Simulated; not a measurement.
# Cost against accuracy in the optics of Ga2SO (model structure)

Aim: to see which settings the spectrum of Ga2SO (model structure) depends on, and what each costs. The cell was made here by substitution or stacking, whether or not such a phase is known.

Calculated with an electronic-structure code; DFT, PBE, plane-wave PAW, default files, scalar-relativistic, independent-particle optical response without local fields.

Report form: the programs' logs are mostly left out.

## 1. Starting point

The cell holds 4 atoms: 2 Ga, 1 S and 1 O. Its edges and angles: a = 3.325 Å, b = 3.325 Å, c = 32.229 Å, α = 90.0°, β = 90.0°, γ = 60.0°. The S of the upper face replaced by O in a single layer of GaS. Vacuum lies along c. The height across the vacuum is the one that the program set for its solve, not the one typed.

## 2. Relaxation

Spectra hang on bond lengths, so the cell is first brought to its minimum.

This step: DFT, PBE, plane-wave PAW, default files, scalar-relativistic, relaxation.

File input.yaml:

```yaml
crystal:
  lattice:
    - [3.32504061, 0.0, 0.0]
    - [1.66252031, 2.87956963, 0.0]
    - [0.0, 0.0, 20.56739631]
  atoms:
    - { symbol: Ga, position: [0.66666667, 0.66666667, 0.55464821] }
    - { symbol: Ga, position: [0.66666667, 0.66666667, 0.44535179] }
    - { symbol: S, position: [0.33333333, 0.33333333, 0.39754954] }
    - { symbol: O, position: [0.0, 0.0, 0.60245046] }
  periodic: [true, true, false]
kpoints:
  mp_grid: { grid: [9, 9, 1] }
scf:
  occupations: { method: fermi_dirac, width: 0.05 }
hamiltonian:
  xc: pbe
  pseudopotentials: { kind: paw }
output:
  forces: true
  stress: true
relax:
  f_tol: 0.02
  max_steps: 50
  cell: {}
```

The run is started by

```bash
> dft run input.yaml --threads 4 --pin off --max-ram 8192MiB --backend cpu --events-out ev --progress --plain --runs-dir out
```

The job ended after 16 s (4 threads of AMD EPYC 7R13 (Zen 3), shared host; peak memory 0.65 GiB).

With the open boundary the program solves in a cell lengthened to 32.2 Å along the normal; volumes below are of that cell.

The steps of the relaxation:

| step | energy less that of the first step (eV) | largest force component (eV/Å) | volume (Å³) |
| --- | --- | --- | --- |
| 1 | 0.0000 | 5.2319 | 308.58 |
| 2 | -1.1200 | 1.0137 | 321.70 |
| 3 | -1.1851 | 0.2376 | 317.50 |
| 4 | -1.1880 | 0.0504 | 317.50 |
| 5 | -1.1881 | 0.0035 | 317.69 |
| 6* | -1.1912 | 0.0036 | 317.69 |
| 7 | -1.1912 | 0.0006 | 318.01 |
| 8* | -1.1913 | 0.0006 | 318.01 |

Relaxation steps marked * repeat the geometry before them on a plane-wave basis chosen anew for their cell, so energy and pressure can jump there.

The run keeps the 6 symmetry operations that it works with, so distortions that break them were not tested.

| cell as run | before | after | change |
| --- | --- | --- | --- |
| a (Å) | 3.325 | 3.375 | +1.5 % |
| b (Å) | 3.325 | 3.375 | +1.5 % |

The atoms that moved most (Å, along periodic axes as changes of fractional coordinates times the final cell, across vacuum about the mean position):

| atom | dx | dy | dz | length |
| --- | --- | --- | --- | --- |
| Ga1 | 0.000 | 0.000 | 0.276 | 0.276 |
| S3 | 0.000 | 0.000 | -0.176 | 0.176 |
| O4 | 0.000 | 0.000 | -0.141 | 0.141 |
| Ga2 | 0.000 | 0.000 | 0.041 | 0.041 |

The relaxed structure:

```xyz
4
Lattice="3.3755 0.0000 0.0000 1.6877 2.9232 0.0000 0.0000 0.0000 32.2286" Properties=species:S:1:pos:R:3
Ga    3.3755    1.9488   11.6838
Ga    3.3755    1.9488    9.2003
S     1.6877    0.9744    8.0005
O     0.0000    0.0000   12.2501
```

The relaxation ends with a largest force component of 5.7e-4 eV/Å.

## 3. Spectrum

With the density converged, the vertical transitions are summed over the zone.

This step: DFT, PBE, plane-wave PAW, default files, scalar-relativistic, independent-particle optical response without local fields.

File input.yaml:

```yaml
crystal:
  lattice:
    - [3.3754525821, -2.9e-09, 0.0]
    - [1.6877262936, 2.9232276839, 0.0]
    - [0.0, 0.0, 32.2285568518]
  atoms:
    - { symbol: Ga, position: [0.6666666667, 0.6666666667, 0.3625294122] }
    - { symbol: Ga, position: [0.6666666667, 0.6666666667, 0.2854713962] }
    - { symbol: S, position: [0.3333333333, 0.3333333333, 0.2482432811] }
    - { symbol: O, position: [0.0, 0.0, 0.3801020035] }
  periodic: [true, true, false]
kpoints:
  mp_grid: { grid: [9, 9, 1] }
scf:
  occupations: { method: fixed }
hamiltonian:
  xc: pbe
  pseudopotentials: { kind: paw }
output:
  optics:
    e_range: [0, 10]
    de: 0.05
    sigma: 0.1
    nscf_kmesh: { grid: [18, 18, 1] }
    bands: { spectra_wanted_up_to: 10 }
```

Elapsed: 44 s, on 4 threads; peak memory 1.3 GiB.

This step gave:

```
static polarisability along x                         : 3.503 Å
onset (0.5 % absorbance, or the direct gap if higher) : 2.291 eV
strongest absorbance peak                             : 6.190 eV
peak absorbance                                       : 25.87 %
least direct gap on the mesh                          : 1.378 eV
bands summed                                          : 45
spectra valid up to                                   : 14.38 eV
program's estimate of the k-sum error in Im epsilon   : 0.11 %
electrons in the f-sum                                : 13.67
```

The absorbance of the free sheet, E ∥ x or y has structure finer than the step of the table below, so its rows give means over 0.25 eV, whole bins alone (the curve runs from 0 to 10 eV). Peaks (eV: height): 4.200: 14.1, 6.200: 25.8.

The absorbance of the free sheet, E ∥ x or y by photon energy; means over each step:

| photon energy (eV) | absorbance of the free sheet, E ∥ x or y (%) |
| --- | --- |
| 1.00 | 0 |
| 1.25 | 0.0615 |
| 1.50 | 0.391 |
| 1.75 | 0.302 |
| 2.00 | 0.214 |
| 2.25 | 0.491 |
| 2.50 | 1.92 |
| 2.75 | 1.78 |
| 3.00 | 2.47 |
| 3.25 | 5.90 |
| 3.50 | 5.94 |
| 3.75 | 5.47 |
| 4.00 | 8.39 |
| 4.25 | 11.8 |
| 4.50 | 6.30 |
| 4.75 | 5.75 |
| 5.00 | 10.0 |
| 5.25 | 16.3 |
| 5.50 | 18.7 |
| 5.75 | 19.7 |
| 6.00 | 22.5 |
| 6.25 | 23.5 |
| 6.50 | 17.4 |
| 6.75 | 15.9 |
| 7.00 | 17.2 |
| 7.25 | 16.5 |
| 7.50 | 14.8 |
| 7.75 | 14.3 |
| 8.00 | 11.5 |
| 8.25 | 10.3 |
| 8.50 | 10.3 |
| 8.75 | 9.39 |
| 9.00 | 10.2 |
| 9.25 | 9.81 |
| 9.50 | 9.65 |
| 9.75 | 8.91 |

## 4. Scissors of 1.5 eV

A scissors shift moves all empty bands up rigidly, as a cheap stand-in for the quasiparticle correction.

input.yaml: that of step 3 with these lines changed.

```diff
@@ -23,2 +23,3 @@
     sigma: 0.1
+    scissors: 1.5
     nscf_kmesh: { grid: [18, 18, 1] }
```

It took 32 s on 4 threads; peak memory 1.2 GiB; 2 min of CPU time.

This step gave:

* static polarisability along x: 2.729 Å
* onset (0.5 % absorbance, or the direct gap if higher): 2.878 eV
* strongest absorbance peak: 7.688 eV
* peak absorbance: 29.89 %
* least direct gap on the mesh: 2.878 eV
* bands summed: 39
* spectra valid up to: 13.85 eV
* program's estimate of the k-sum error in Im epsilon: 0.12 %
* electrons in the f-sum: 13.12

The absorbance of the free sheet has structure finer than the step of the table below, so its rows give means over 0.25 eV, whole bins alone (the curve runs from 0 to 10 eV). Peaks (eV: height): base run 4.200: 14.1, 6.200: 25.8; scissors of 1.5 eV 5.700: 18.1, 7.700: 29.8.

The runs together. Absorbance of the free sheet against photon energy; means over each step:

| photon energy (eV) | base run (%) | scissors of 1.5 eV (%) |
| --- | --- | --- |
| 1.00 | 0 | 0 |
| 1.25 | 0.0615 | 0 |
| 1.50 | 0.391 | 0 |
| 1.75 | 0.302 | 0 |
| 2.00 | 0.214 | 0 |
| 2.25 | 0.491 | 0 |
| 2.50 | 1.92 | 4.2e-5 |
| 2.75 | 1.78 | 0.130 |
| 3.00 | 2.47 | 0.778 |
| 3.25 | 5.90 | 0.561 |
| 3.50 | 5.94 | 0.374 |
| 3.75 | 5.47 | 0.804 |
| 4.00 | 8.39 | 3.03 |
| 4.25 | 11.8 | 2.71 |
| 4.50 | 6.30 | 3.63 |
| 4.75 | 5.75 | 8.36 |
| 5.00 | 10.0 | 8.26 |
| 5.25 | 16.3 | 7.47 |
| 5.50 | 18.7 | 11.1 |
| 5.75 | 19.7 | 15.3 |
| 6.00 | 22.5 | 8.22 |
| 6.25 | 23.5 | 7.40 |
| 6.50 | 17.4 | 12.6 |
| 6.75 | 15.9 | 19.8 |
| 7.00 | 17.2 | 22.5 |
| 7.25 | 16.5 | 23.4 |
| 7.50 | 14.8 | 26.4 |
| 7.75 | 14.3 | 27.3 |
| 8.00 | 11.5 | 20.5 |
| 8.25 | 10.3 | 18.7 |
| 8.50 | 10.3 | 20.1 |
| 8.75 | 9.39 | 19.2 |
| 9.00 | 10.2 | 17.2 |
| 9.25 | 9.81 | 16.5 |
| 9.50 | 9.65 | 13.3 |
| 9.75 | 8.91 | 11.9 |

The static polarisability goes from 3.50 to 2.73 Å, the least direct gap goes from 1.38 to 2.88 eV, the onset goes from 2.29 to 2.88 eV and the strongest peak goes from 6.19 to 7.69 eV, in 72 % of the base run's time.

## 5. What came out

| Property | Result |
| --- | --- |
| static polarisability along x | 3.50 Å |
| onset (0.5 % absorbance, or the direct gap if higher) | 2.29 eV |
| strongest absorbance peak | 6.19 eV |
| peak absorbance | 25.9 % |

The static polarisability moves in “scissors of 1.5 eV” (-22 %). The absorbance passes 0.5 % only at 2.29 eV, 0.91 eV above the least direct gap: the lowest transitions are weak or forbidden for this polarisation, or few states take part. Excitons and phonon-assisted transitions are missing, and so are local fields; PBE gaps are as a rule too small, which pulls the onset down and the polarisability up. In the base run ε includes the program's bounded estimate of what the bands above those summed add. In the base run the cell is 32.2 Å high, and the in-plane polarisability is (ε − 1) times that height over 4π; a run in another cell uses its own height.

[Logs are printed without paths, hosts, clocks, repeated set-up lines and the standing remarks that a program may print on its own settings, such as how far it seeks lower states.]

[Hosts, paths, dates, database ids (printed as entryN), source tags and the programs' standing remarks are cut or masked in the printed files.]
